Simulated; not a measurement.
# From PBE to G0W0: Ga2O3 (R-3c)

Wanted: the gap of Ga2O3 (R-3c) with a many-body correction, and the time that it takes.

Method: PBE, then G0W0 on it, plane waves, PAW.

**What was measured.**

- Gap 5.04 eV: direct optical gap from Tauc plot; UV-vis transmittance, Tauc plot; film on Al2O3 (“Ti Alloyed α-Ga2O3: Route towards Wide Band Gap Engineering”, 2020, pmc:7766553).

- Gap 5.6 eV: direct band-to-band gap from Tauc plot; UV-Vis absorption, Tauc plot; film (163 nm mist CVD film on c-plane sapphire) on Al2O3 (sapphire) (“Optical properties of mist CVD grown alpha-Ga2O3”, 2019, arxiv:1907.13072).

- Gap 5.2 eV: optical gap from Tauc plot assuming direct gap; largest value, film grown at 250 C; UV-vis transmittance/reflectance, Tauc plot; film on c-plane sapphire (“Low temperature growth and optical properties of alpha-Ga2O3 deposited on sapphire by plasma enhanced atomic layer deposition”, 2019, arxiv:1908.06914).

- Gap 5.15 eV: optical gap from Tauc plot assuming direct gap; lower end of the 5.15-5.20 eV range for alpha-phase films; UV-vis transmittance/reflectance, Tauc plot; film on c-plane sapphire (“Low temperature growth and optical properties of alpha-Ga2O3 deposited on sapphire by plasma enhanced atomic layer deposition”, 2019, arxiv:1908.06914).

- Gap 5.62 ± 0.02 eV: lowest direct band-to-band transition E0, E parallel to c (M1-type CP); abstract instead prints 5.44 eV, which Table III gives as the exciton energy; generalized spectroscopic ellipsometry, critical-point model; 300 K; film (51.8 nm PAMBE film, fully lattice-relaxed) on m-plane Al2O3 (“Anisotropic dielectric functions, band-to-band transitions, and critical points in alpha-Ga2O3”, 2021, arxiv:2101.06595).

This is a selection; 1 further report is not listed.

### 1. The starting structure

Symmetry: R-3c, No. 167, trigonal system. Conventional cell: a = 4.997 Å, b = 4.997 Å, c = 13.451 Å, α = 90.00°, β = 90.00°, γ = 120.00°. Nearest to Ga lie 6 O at 1.93 to 2.08 Å. O has 4 Ga at 1.93 to 2.08 Å nearest. Farther neighbours and most contacts between anions are not listed.

The cell and positions are those that the Materials Project relaxed with its own functionals (PBE, PBE+U or r2SCAN), kept fixed. This is not the form that Ga2O3 usually takes at ambient conditions. The default PAW set here is soft_2. Its files were made with PBE.

### 2. The PBE band structure

Levels along a band path and on the mesh show where this functional puts the band edges.

This step: DFT, PBE, plane waves, PAW.

File input.yaml:

```yaml
crystal:
  lattice:
    - [2.4986991939, 1.4426246522, 4.4835497685]
    - [-2.4986991939, 1.4426246522, 4.4835497685]
    - [0.0, -2.8852493044, 4.4835497685]
  atoms:
    - { symbol: Ga, position: [0.85558558, 0.85558558, 0.85558558] }
    - { symbol: Ga, position: [0.64441442, 0.64441442, 0.64441442] }
    - { symbol: Ga, position: [0.14441442, 0.14441442, 0.14441442] }
    - { symbol: Ga, position: [0.35558558, 0.35558558, 0.35558558] }
    - { symbol: O, position: [0.75, 0.44683282, 0.05316718] }
    - { symbol: O, position: [0.44683282, 0.05316718, 0.75] }
    - { symbol: O, position: [0.05316718, 0.75, 0.44683282] }
    - { symbol: O, position: [0.25, 0.55316718, 0.94683282] }
    - { symbol: O, position: [0.94683282, 0.25, 0.55316718] }
    - { symbol: O, position: [0.55316718, 0.94683282, 0.25] }
kpoints:
  mp_grid: { grid: [6, 6, 6] }
  band_path:
    path:
      - [[0.0, 0.0, 0.0], [0.5, 0.5, 0.5], [0.76431389, 0.23568611, 0.5]]
      - [[0.5, -0.23568611, 0.23568611], [0.5, 0.0, 0.0], [0.0, 0.0, 0.0], [0.36784305, -0.36784305, 0.0]]
      - [[0.63215695, 0.0, 0.36784305], [0.5, 0.0, 0.5], [0.0, 0.0, 0.0]]
    npoints: 10
hamiltonian:
  xc: pbe
scf:
  occupations: { method: fermi_dirac, width: 0.02 }
  n_extra_bands: 7
output:
  eigenvalues: true
  write_density: true
  write_potential: true
  elf: true
  volumetric_format: npy
```

The run is started by

```console
$ dft run input.yaml --threads 3 --pin off --max-ram 92160MiB --backend cuda --events-out ev --progress --plain --runs-dir out --devices 1 --max-vram 13GiB  # rebuilt from the run's record
```

Numbers of over 12 decimals in the logs are rounded to 6 here.

The program printed:

```text
scf.n_extra_bands = 7 over 44 filled bands (N_el = 88.0): the run solves 51 bands
GPUs: using 1 of 1 available (devices: 1).
Engine: dft, x86_64-unknown-linux-gnu
Pseudopotentials: kind: paw
Pseudopotential: Ga, paw, valence charge 13, recommended cutoff 420 eV (normal), Ga.paw
Pseudopotential: O, paw, valence charge 6, recommended cutoff 420 eV (normal), O.paw
Functional definition: PBE
  parameter kappa = 0.804
  parameter beta = 0.066725
  exchange = pbe_x(kappa = kappa, mu = beta*pi^2/3)
  correlation = pbe_c(beta = beta)
device memory: the entry about to start is reckoned to put 2.4 GiB on a device that reports 2.7 GiB free
GPU FFT provider: cuFFT
GPU libraries: cuBLAS 13.8.2, cuFFT 12.4.0, cuSOLVER 12.3.4
Crystal: 10 atoms, lattice volume = 96.971 Å³
Basis set: ecut = 420 eV, 1899 PW (Γ)
Bands: 51, of which v1, the nominal top of the filled ones, is band 44 counted from 1 (43 counted from 0)
Symmetry: 12 space group operations
Space group: R-3c (ITA 167), of the structure as read, at distance tolerance 4.6e-5 Å
k-points: 32 of 216
Non-local potential: Ga, projectors of the file, l = 0: 2, l = 1: 2, l = 2: 3, l = 3: 1
Non-local potential: O, projectors of the file, l = 0: 2, l = 1: 2, l = 2: 1
PAW form: soft (Blöchl's): semilocal exchange-correlation on the pseudo side does not see the compensation charge
PAW one-centre angular grid: Ga, 590 points (default); XC on 64 Gauss nodes
PAW one-centre angular grid: O, 110 points (default); XC on 64 Gauss nodes
Initial density: superposition of atomic densities (neutral atoms: chi_scale 0, normalization atom), corrected by the library's trained network
Initial wavefunctions: pseudopotential atomic-orbital guess
GPU buffer pool allocated for 46656 grid points (all kernels)
GPU transforms: local potential and band sums: pruned to the plane-wave sphere, on 36×36×36
Functional: x = pbe(κ = 0.804, μ = 0.219515), c = pbe(β = 0.066725)
SCF iter   1: F=—  HF=-18539.725694 eV  |F-HF|=—  |Δ(HF+E_count)|=         —  Δρ=1.02e-3  dr2=2.17e-4  ethr=1.77e-3  ⟨swp⟩=7.6  Hψ=6027  notcnv=0
preconditioner: auto → Resta (q_TF=auto, 2.685 Å⁻¹)  ε∞=5.3  [insulator: Δε(μ)=2.783 eV  Ē_g=17.079 eV  σ=0.020 eV  W_gap=1.00  n_scr=26 (ndim 8)  ℏωp=35.4 eV  f_vac=0.015  D(μ)=0.00/eV (n_scr^D=0)  ε∞_Penn≈5.3]
SCF iter   2: F=—  HF=-18539.725965 eV  |F-HF|=—  |Δ(HF+E_count)|=   2.71e-4  Δρ=5.72e-4  dr2=6.92e-5  ethr=2.47e-7  ⟨swp⟩=2.9  Hψ=3582  notcnv=0  defer=29
SCF iter   3: F=—  HF=-18539.726654 eV  |F-HF|=—  |Δ(HF+E_count)|=   6.89e-4  Δρ=2.49e-4  dr2=1.79e-5  ethr=7.87e-8  ⟨swp⟩=2.0  Hψ=2759  notcnv=0  defer=29
SCF iter   4: F=—  HF=-18539.726727 eV  |F-HF|=—  |Δ(HF+E_count)|=   7.36e-5  Δρ=4.02e-5  dr2=1.28e-6  ethr=2.03e-8  ⟨swp⟩=2.0  Hψ=2944  notcnv=0  defer=29
SCF iter   5: F=—  HF=-18539.726729 eV  |F-HF|=—  |Δ(HF+E_count)|=   2.00e-6  Δρ=1.19e-5  dr2=1.39e-7  ethr=1.46e-9  ⟨swp⟩=2.0  Hψ=2933  notcnv=0  defer=29
SCF iter   6: F=-18539.726730 eV  HF=-18539.726730 eV  |F-HF|=2.47e-9  |Δ(HF+E_count)|=   1.96e-7  Δρ=2.74e-6  dr2=8.88e-9  ethr=1.14e-10  ⟨swp⟩=8.0  Hψ=4969  notcnv=0
SCF 1 converged in 6 iterations: F = -18539.726730 eV  dr2 = 8.88e-9
  greatest PAW one-centre occupation: 0.998 electrons in one spin orbital (limit 2), on the Ga atom at site 0 (counted from 0), in its partial waves of l = 2
device memory: the entry about to start is reckoned to put 2.3 GiB on a device that reports 3.1 GiB free
NSCF: frozen V_eff on 73 k-points
SCF converged after 6 iterations
Free energy (F): -18539.726730 eV
Harris-Foulkes:  -18539.726730 eV  (|F-HF|=2.47e-9)
Internal energy: -18539.726730 eV  (E = F + TS)
E sigma→0 (E₀):  -18539.726730 eV
Fermi energy:    10.561571 eV
--- Per-component energies (eV) ---
  E_band       = 7.459279
  E_kinetic    = 1524.242047
  E_local      = -8530.722162  (includes V_loc(G=0)·N_el)
  E_nonlocal   = 2024.129479
  E_hartree    = 3856.537951
  E_xc         = -713.433172
  E_vxc        = -791.912226  (∫ρ·V_xc dr)
  E_paw        = -8946.886397  (= ΣΔE_a)
  E_vpaw       = -1931.365584  (= ΣTr[D̂ρ^β])
  E_aug_tail   = 0.014648  (compensation charges beyond the density's cutoff)
  E_ewald      = -7753.609124
  E_smearing   = -0.000000  (= −TS)
  E_closure    = -0.000000  (closes the sum)
  Σ components = -18539.726730   (vs F -18539.726730, Δ=0.00e0)
--- Band table (eV; the first three rows and the last of 32) ---
  k-point 0: bands = [... 40 lower, 8.8342, 8.8342, 8.8970, 8.8970, 11.9365, 15.8181, 15.9705, 18.0314, ... 3 higher]
  k-point 1: bands = [... 40 lower, 8.6239, 8.7074, 8.9631, 9.0735, 12.7820, 15.7200, 16.3197, 17.6708, ... 3 higher]
  k-point 2: bands = [... 40 lower, 8.4266, 8.5067, 8.9550, 9.0904, 14.2613, 15.6010, 16.2641, 16.8799, ... 3 higher]
  k-point 31: bands = [... 40 lower, 8.8496, 8.8496, 8.8496, 8.8496, 14.9934, 14.9934, 17.0053, 17.0053, ... 3 higher]
```

Wall time 7.8 s (1 × NVIDIA H100 80GB HBM3 (shared by 6 runs) with 3 threads of AMD EPYC 7R13 (Zen 3), shared host); peak memory 0.93 GiB; 7.1 s of CPU time.

Numbers from this step:

* filled bands: 44
* gap: 2.788 eV
* valence top at: k = (0.000, 0.167, -0.167)
* conduction bottom at: Γ
* least direct gap: 3.040 eV

Over mesh and path the gap is 2.788 eV, from k = (0.000, 0.167, -0.167) to k = Γ. The least direct gap found is 3.040 eV, at k = Γ.

Electronic bands along the path, in eV, zero at the top of the highest nominally filled band:

```csv
point,band 41,band 42,band 43,band 44,band 45,band 46,band 47,band 48
Γ,-0.31,-0.31,-0.25,-0.25,2.79,6.67,6.82,8.88
halfway,-0.37,-0.37,-0.21,-0.21,4.12,6.70,6.83,8.95
T,-0.30,-0.30,-0.30,-0.30,5.84,5.84,7.86,7.86
halfway,-0.78,-0.78,-0.42,-0.42,6.37,6.37,7.80,7.80
H2,-0.57,-0.57,-0.33,-0.33,6.69,6.69,7.23,7.23
jump to H0,-0.57,-0.57,-0.33,-0.33,6.69,6.69,7.23,7.23
halfway,-0.56,-0.56,-0.23,-0.23,6.40,6.40,6.90,6.90
L,-0.98,-0.98,-0.15,-0.15,6.39,6.39,6.72,6.72
halfway,-0.61,-0.55,-0.19,-0.04,4.36,6.50,7.31,8.16
Γ,-0.31,-0.31,-0.25,-0.25,2.79,6.67,6.82,8.88
halfway,-0.63,-0.26,-0.23,0.00,4.84,6.35,7.36,7.89
S0,-0.62,-0.50,-0.48,-0.17,6.48,6.60,7.17,7.20
jump to S2,-0.62,-0.50,-0.48,-0.17,6.48,6.60,7.17,7.20
halfway,-0.77,-0.64,-0.31,-0.15,6.50,6.72,7.47,7.50
F,-0.85,-0.69,-0.25,-0.14,6.53,6.73,7.58,7.69
halfway,-0.64,-0.55,-0.28,-0.23,4.67,6.59,7.39,8.32
Γ,-0.31,-0.31,-0.25,-0.25,2.79,6.67,6.82,8.88
```

ELF in the ac plane of the conventional cell at fractional y = 0.000, with atoms of Ga and O within 0.2 Å of it. It is the smooth field of the valence electrons, not physical close to the nuclei.

Ten even steps from '_' (0.03) to '@' (0.79), each cell a mean:
```
____--**%%%%**::____________
..::**@@%%##@@**..______....
__..==%%@@%%@@**..____....__
____..--****++::__........__
......________::**%%%%**::..
..__________..##@@####@@**..
....________..**@@%%%%@@++..
__..............==****==::__
____::++##%%##--____......__
....++@@%%##@@##..____......
....**@@@@%%@@++..________..
____..==****==........______
____________..==##%%##++..__
....________==@@%%##@@%%--..
__....______==@@@@%%@@**::__
____..........--****==::..__
....==##%%##==..________....
..--%%@@**%%%%--__________..
..::%%@@%%@@%%--________....
__..::++**++::............__
____....____..++%%%%**--..__
......______==@@@@##@@##::..
..__________--%%@@%%@@%%--..
________......::++**++--____
```
Columns run along a (5.0 Å), rows up along c (13.5 Å), edges of the conventional cell, whose origin can differ from the input's. Atoms in or near the plane, at fractional coordinates: Ga at (0.00, 0.86), Ga at (0.00, 0.64), Ga at (0.00, 0.14), Ga at (0.00, 0.36), O at (0.67, 0.08), O at (0.70, 0.75), O at (0.64, 0.42), O at (0.33, 0.92), O at (0.36, 0.58), O at (0.30, 0.25).

Valence density in the ac plane of the conventional cell at fractional y = 0.000, with atoms of Ga and O within 0.2 Å of it. It is the smooth field of the valence electrons, not physical close to the nuclei.

Values in e/Å³, 24 rows by 14 columns, each cell a mean:
```
 0  0  0  0  1  1  1  0  0  0  0  0  0  0
 0  0  1  2  5  5  2  1  0  0  0  0  0  0
 9  2  1  2  4  4  2  0  0  0  0  0  1  6
32  6  1  0  0  0  0  0  0  0  0  0  2 19
 2  1  0  0  0  0  0  0  1  1  1  1  1  2
 0  0  0  0  0  0  0  1  2  5  5  2  1  0
 0  0  0  0  0  0  0  0  2  4  4  2  1  0
 8  2  0  0  0  0  0  0  0  1  1  0  1  5
32  7  1  1  1  1  1  0  0  0  0  0  2 19
 3  1  1  2  5  6  2  1  0  0  0  0  1  2
 0  0  0  1  4  4  2  0  0  0  0  0  0  0
 0  0  0  0  0  1  0  0  0  0  0  0  0  0
 0  0  0  0  0  0  0  0  1  1  1  0  0  0
 0  0  0  0  0  0  0  1  4  6  3  1  0  0
 9  2  0  0  0  0  0  1  3  4  2  1  1  6
31  6  1  0  0  0  0  0  0  1  0  0  2 19
 2  1  1  1  1  1  0  0  0  0  0  0  0  2
 0  0  1  4  6  4  1  0  0  0  0  0  0  0
 0  0  1  3  5  3  1  0  0  0  0  0  0  0
 8  2  1  1  1  0  0  0  0  0  0  0  1  5
33  7  1  0  0  0  0  0  1  1  1  1  2 20
 3  1  0  0  0  0  0  1  4  6  3  1  1  2
 0  0  0  0  0  0  0  1  3  4  2  1  0  0
 0  0  0  0  0  0  0  0  0  1  0  0  0  0
```
Columns run along a (5.0 Å), rows up along c (13.5 Å), edges of the conventional cell, whose origin can differ from the input's. Atoms in or near the plane, at fractional coordinates: Ga at (0.00, 0.86), Ga at (0.00, 0.64), Ga at (0.00, 0.14), Ga at (0.00, 0.36), O at (0.67, 0.08), O at (0.70, 0.75), O at (0.64, 0.42), O at (0.33, 0.92), O at (0.36, 0.58), O at (0.30, 0.25).

(Continued in part 2 of 3.)

[Paths, hosts, dates, memory and timing lines, banners, echoed tables and standing remarks are left out of the program output.]

[Logs are printed without paths, hosts, clocks, repeated set-up lines and the standing remarks that a program may print on its own settings, such as how far it seeks lower states.]

[Runs of the session that timed out or met a known fault of the program may be left out.]

[Cells called generated may have been cut or substituted from an entry of the Crystallography Open Database or the Materials Project.]

[Hosts, paths, dates, database ids (printed as entryN), source tags and the programs' standing remarks are cut or masked in the printed files.]

[Where an RPA ε∞ is given, it is that of the G0W0 mesh and is not shown converged in it. Names of k-points follow the symmetry that the program found, which can be lower than the space group named. Band edges on a path are those of the sampled points; other points can move an edge, and change direct to indirect where valleys lie close.]

[Hybrid gaps are those of their k-mesh and are not shown converged in it.]
